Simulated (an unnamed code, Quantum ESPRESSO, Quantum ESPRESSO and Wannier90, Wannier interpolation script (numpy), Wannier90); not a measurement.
## Spin Hall response of SnP

Wanted: a Wannier model of SnP with spin–orbit coupling and its spin Hall conductivity.

Method: PBEsol, plane waves, spinors with spin–orbit coupling; Wannier interpolation, in Quantum ESPRESSO and Wannier90.

Report form: the programs' logs are mostly left out.

## Step 1: Starting point

It takes space group Fm-3m (No. 225, cubic). Conventional cell: a = 5.559 Å, b = 5.559 Å, c = 5.559 Å, α = 90.00°, β = 90.00°, γ = 90.00°. Nearest to Sn lie 6 P at 2.78 Å. Nearest to P lie 6 Sn at 2.78 Å. Farther neighbours are not listed.

The cell is taken from the Materials Project. The cell comes from a database of computed structures and need not be a phase that has been made.

## Step 2: SCF on spinors

Without spin–orbit coupling the spin Hall conductivity of a non-magnetic crystal vanishes, so the run uses two-component states. It also sets the energy scale for the windows of the Wannier step.

Input file scf.in:

```
&control
  calculation = 'scf', prefix = 'w', outdir = './tmp', pseudo_dir = './pseudo'
/
&system
  ibrav = 0, nat = 2, ntyp = 2
  ecutwfc = 61
  occupations = 'smearing', smearing = 'mv', degauss = 0.009996
  nbnd = 29
  noncolin = .true., lspinorb = .true.
/
&electrons
  conv_thr = 1e-09, mixing_beta = 0.2, mixing_mode = 'plain', electron_maxstep = 100
/
CELL_PARAMETERS angstrom
 0.00000000 2.77933635 2.77933635
 2.77933635 0.00000000 2.77933635
 2.77933635 2.77933635 0.00000000
ATOMIC_SPECIES
 Sn 1.0 Sn.upf
 P 1.0 P.upf
ATOMIC_POSITIONS crystal
 Sn 0.50000000 0.50000000 0.50000000
 P 0.00000000 0.00000000 0.00000000
K_POINTS automatic
 7 7 7 0 0 0
```

Launch:

```console
$ OMP_NUM_THREADS=1 mpirun -n 2 pw.x -nk 2 -in scf.in > scf.out
```

It took 21 s on 2 MPI ranks of Arm Neoverse V2, shared host; 41 s of CPU time.

This step gave:

- Fermi energy: 10.44 eV

The run, held to time reversal, converged; its Fermi energy lies at 10.44 eV on this program's zero.

## Step 3: States along a path

A path that lies mostly off the mesh serves as the test of the interpolation.

Input file bands.in:

```
&control
  calculation = 'bands', prefix = 'w', outdir = './tmp', pseudo_dir = './pseudo', verbosity = 'low'
/
&system
  ibrav = 0, nat = 2, ntyp = 2
  ecutwfc = 61
  occupations = 'smearing', smearing = 'mv', degauss = 0.009996
  nbnd = 29
  noncolin = .true., lspinorb = .true.
/
&electrons
  conv_thr = 1e-09, mixing_beta = 0.2, mixing_mode = 'plain', electron_maxstep = 100, diago_full_acc = .true.
/
CELL_PARAMETERS angstrom
 0.00000000 2.77933635 2.77933635
 2.77933635 0.00000000 2.77933635
 2.77933635 2.77933635 0.00000000
ATOMIC_SPECIES
 Sn 1.0 Sn.upf
 P 1.0 P.upf
ATOMIC_POSITIONS crystal
 Sn 0.50000000 0.50000000 0.50000000
 P 0.00000000 0.00000000 0.00000000
K_POINTS crystal_b
6
 0.00000000 0.00000000 0.00000000 10
 0.50000000 0.00000000 0.50000000 10
 0.62500000 0.25000000 0.62500000 10
 0.37500000 0.37500000 0.75000000 10
 0.00000000 0.00000000 0.00000000 10
 0.50000000 0.50000000 0.50000000 10
```

Launch:

```console
$ OMP_NUM_THREADS=1 mpirun -n 2 pw.x -nk 2 -in bands.in > bands.out
```

It took 46 s on 2 MPI ranks; 92 s of CPU time.

## Step 4: Non-self-consistent run

This interface needs every point of a uniform mesh, without symmetry, and many empty states for the outer window.

Input file nscf.in:

```
&control
  calculation = 'nscf', prefix = 'w', outdir = './tmp', pseudo_dir = './pseudo', verbosity = 'low'
/
&system
  ibrav = 0, nat = 2, ntyp = 2
  ecutwfc = 61
  occupations = 'smearing', smearing = 'mv', degauss = 0.009996
  nbnd = 36
  noncolin = .true., lspinorb = .true.
  nosym = .true., noinv = .true.
/
&electrons
  conv_thr = 1e-09, mixing_beta = 0.2, mixing_mode = 'plain', electron_maxstep = 100, diago_full_acc = .true.
/
CELL_PARAMETERS angstrom
 0.00000000 2.77933635 2.77933635
 2.77933635 0.00000000 2.77933635
 2.77933635 2.77933635 0.00000000
ATOMIC_SPECIES
 Sn 1.0 Sn.upf
 P 1.0 P.upf
ATOMIC_POSITIONS crystal
 Sn 0.50000000 0.50000000 0.50000000
 P 0.00000000 0.00000000 0.00000000
K_POINTS crystal
64
 0.0000000000 0.0000000000 0.0000000000 0.01562500
 0.0000000000 0.0000000000 0.2500000000 0.01562500
 0.0000000000 0.0000000000 0.5000000000 0.01562500
 ... (the rest of the uniform mesh)
```

Launch:

```console
$ OMP_NUM_THREADS=1 mpirun -n 2 pw.x -nk 2 -in nscf.in > nscf.out
```

Run time: 65 s. Hardware: 2 MPI ranks.

## Step 5: Overlaps, projections and spin matrices

Overlaps between neighbouring points give spreads and the position operator; the spin matrices serve the spin current.

Input file pw2wan.in:

```
&inputpp
  outdir = './tmp', prefix = 'w', seedname = 'w'
  write_mmn = .true., write_amn = .true., write_spn = .true., spn_formatted = .true.
/
```

Launch:

```console
$ OMP_NUM_THREADS=1 mpirun -n 2 pw2wannier90.x -in pw2wan.in > pw2wannier90.out
```

Wall time 16 s (2 MPI ranks); 32 s of CPU time.

## Step 6: Wannier90

The subspace is chosen for smoothness across the zone with the frozen states kept; with no localisation steps the functions are the projections of the trial orbitals on that subspace.

Input file w.win:

```
num_wann = 16
num_bands = 26
exclude_bands = 1-10
dis_win_max = 18.59
dis_froz_max = 12.98
dis_num_iter = 40
dis_conv_tol = 1e-7
dis_mix_ratio = 0.8
num_iter = 0
conv_tol = 1e-6
conv_window = 4
num_print_cycles = 50
guiding_centres = true
spinors = true
spn_formatted = true
write_u_matrices = true
begin projections
f=0.500000,0.500000,0.500000:s;p
f=0.000000,0.000000,0.000000:s;p
end projections
begin unit_cell_cart
ang
 0.00000000 2.77933635 2.77933635
 2.77933635 0.00000000 2.77933635
 2.77933635 2.77933635 0.00000000
end unit_cell_cart
begin atoms_frac
Sn 0.50000000 0.50000000 0.50000000
P 0.00000000 0.00000000 0.00000000
end atoms_frac
mp_grid = 4 4 4
begin kpoints
 0.0000000000 0.0000000000 0.0000000000
 0.0000000000 0.0000000000 0.2500000000
 0.0000000000 0.0000000000 0.5000000000
 ... (the rest of the uniform mesh)
end kpoints
```

Launch:

```console
$ OMP_NUM_THREADS=1 mpirun -n 2 wannier90.x w > wannier90.out
```

Read from the output:

| Item | Value |
| --- | --- |
| gauge-invariant spread | 27.62 Å² |
| diagonal spread | 0.04861 Å² |
| off-diagonal spread | 16.12 Å² |
| total spread | 43.78 Å² |

## Step 7: Check of the interpolation

Before any sum the model is held against the path.

Input file w.win:

```
(the same file with)
geninterp = true
```

Launch:

```console
$ OMP_NUM_THREADS=1 postw90.x w > geninterp.out
```

Wannier model against the run's bands. Electronic bands along the path, in eV, zero at the Fermi level; # counts the bands kept:

```csv
point,#5,#6,#7,#8,#9,#10,#11,#12
Γ,-1.29,-1.29,-1.29,-1.29,5.37,5.37,6.13,6.13
halfway,-2.56,-2.56,-1.15,-1.15,4.15,4.15,5.83,5.83
X,-3.67,-3.67,-3.50,-3.50,2.37,2.37,7.42,7.42
halfway,-3.42,-3.35,-2.71,-2.65,3.48,3.66,6.28,6.51
U,-2.88,-2.77,-1.76,-1.67,4.46,4.51,4.77,4.79
halfway,-4.56,-4.47,0.51,0.52,2.00,2.01,5.48,5.54
K,-2.90,-2.72,-1.74,-1.71,4.47,4.57,4.71,4.83
halfway,-0.69,-0.67,1.55,1.69,1.89,1.95,2.21,2.42
Γ,-1.29,-1.29,-1.29,-1.29,5.37,5.37,6.13,6.13
halfway,-1.21,-1.21,0.84,0.84,2.73,2.73,3.10,3.10
L,-0.93,-0.93,0.80,0.80,1.20,1.20,1.45,1.45
```

The same for DFT:

```csv
point,#5,#6,#7,#8,#9,#10,#11,#12
Γ,-1.29,-1.29,-1.29,-1.29,5.37,5.37,5.61,5.61
X,-3.67,-3.67,-3.50,-3.50,2.37,2.37,7.42,7.42
U,-2.95,-2.95,-1.87,-1.87,4.15,4.15,4.88,4.88
K,-2.95,-2.95,-1.87,-1.87,4.15,4.15,4.88,4.88
Γ,-1.29,-1.29,-1.29,-1.29,5.37,5.37,5.61,5.61
L,-0.93,-0.93,0.80,0.80,1.20,1.20,1.45,1.45
```

This step gave:

```
miss along the path near the Fermi energy, r.m.s.  : 0.0584 eV
miss along the path near the Fermi energy, largest : 0.3295 eV
```

## Step 8: Berry-phase sums

Now the model is summed over the zone. Several meshes show the convergence; the finer ones use the symmetry of the state to skip equivalent points.

A script takes Wannier90's subspace and gauge as they are, with no iterations of its own, and reads the exact spin matrices. Pairs of states closer than 0.02 eV are damped in the spin and orbital sums (the key broadening serves the optics alone). Meshes are rounded to multiples of the Wannier mesh, and the results are averaged over the point group, which imposes its zeros and equalities. 

Input file berry.in:

```
seed = w
model = wannier90
reduce_mesh = true
fermi_energy = 10.44009
temperature = 300
threads = 2
electrons = 9
meshes = 32 32 32  64 64 64  96 96 96
outer_window = -3.03 18.59
frozen_window = -3.03 12.98
broadening = 0.1
```

Launch:

```console
$ python berry.py berry.in
```

Wall time 21 s (2 threads); peak memory 0.12 GiB; 41 s of CPU time.

The model misses the run's bands near the Fermi energy by more than 50 meV r.m.s. or 400 meV, so its sums are not taken as properties.

Read from the output:

```
least singular value of the projections            : 1.71e-12
miss along the path near the Fermi energy, r.m.s.  : 0.0584 eV
miss along the path near the Fermi energy, largest : 0.3295 eV
```

## Step 9: Spin Hall conductivity by postw90

postw90 gives one component by its own formula, as a check of size and sign.

Input file w.win:

```
(the same file with)
berry = true
berry_task = shc
shc_method = qiao
berry_kmesh = 28 28 28
shc_alpha = 1
shc_beta = 2
shc_gamma = 3
kubo_adpt_smr = false
kubo_smr_fixed_en_width = 0.05
fermi_energy_min = 9.4401
fermi_energy_max = 11.4401
fermi_energy_step = 0.1
```

Launch:

```console
$ OMP_NUM_THREADS=1 mpirun -n 2 postw90.x w > shc.out
```

T = 0 K, mesh [28, 28, 28]. Spin Hall conductivity, z:xy against shift of the Fermi energy, zero at the Fermi energy typed for the model:

```csv
shift of the Fermi energy (eV),"spin Hall conductivity, z:xy ((hbar/e) S/cm)"
-1.000,-56.3
-0.900,72.6
-0.800,88.9
-0.700,95.4
-0.600,93.2
-0.500,112
-0.400,88.9
-0.300,99.2
-0.200,76.2
-0.100,100
0.000,106
0.100,102
0.200,120
0.300,123
0.400,175
0.500,174
0.600,264
0.700,287
0.800,362
0.900,592
1.000,675
```

The scan is centred on the Fermi energy typed for the model. At zero temperature and on this coarse mesh it is a rough check.

## Step 10: What came out

| Item | Value |
| --- | --- |
| Hall conductivities | none obtained |

What this shows: No Hall value is taken from this chain: the model missed its limits, as told above.

[Logs and program files are shortened in this print: banners, set-up blocks, solver, clock and traceback lines can be left out without a mark of their own.]

[Logs are printed without paths, hosts, clocks, repeated set-up lines and the standing remarks that a program may print on its own settings, such as how far it seeks lower states.]

[Hosts, paths, dates, database ids (printed as entryN), source tags and the programs' standing remarks are cut or masked in the printed files.]

[Where a cell is said to come from a database of computed structures, the database is the Materials Project.]

[Lattice constants of own cells that a recipe calls measured were typed without a cited source.]

[This study's Quantum ESPRESSO runs used version 7.5.]
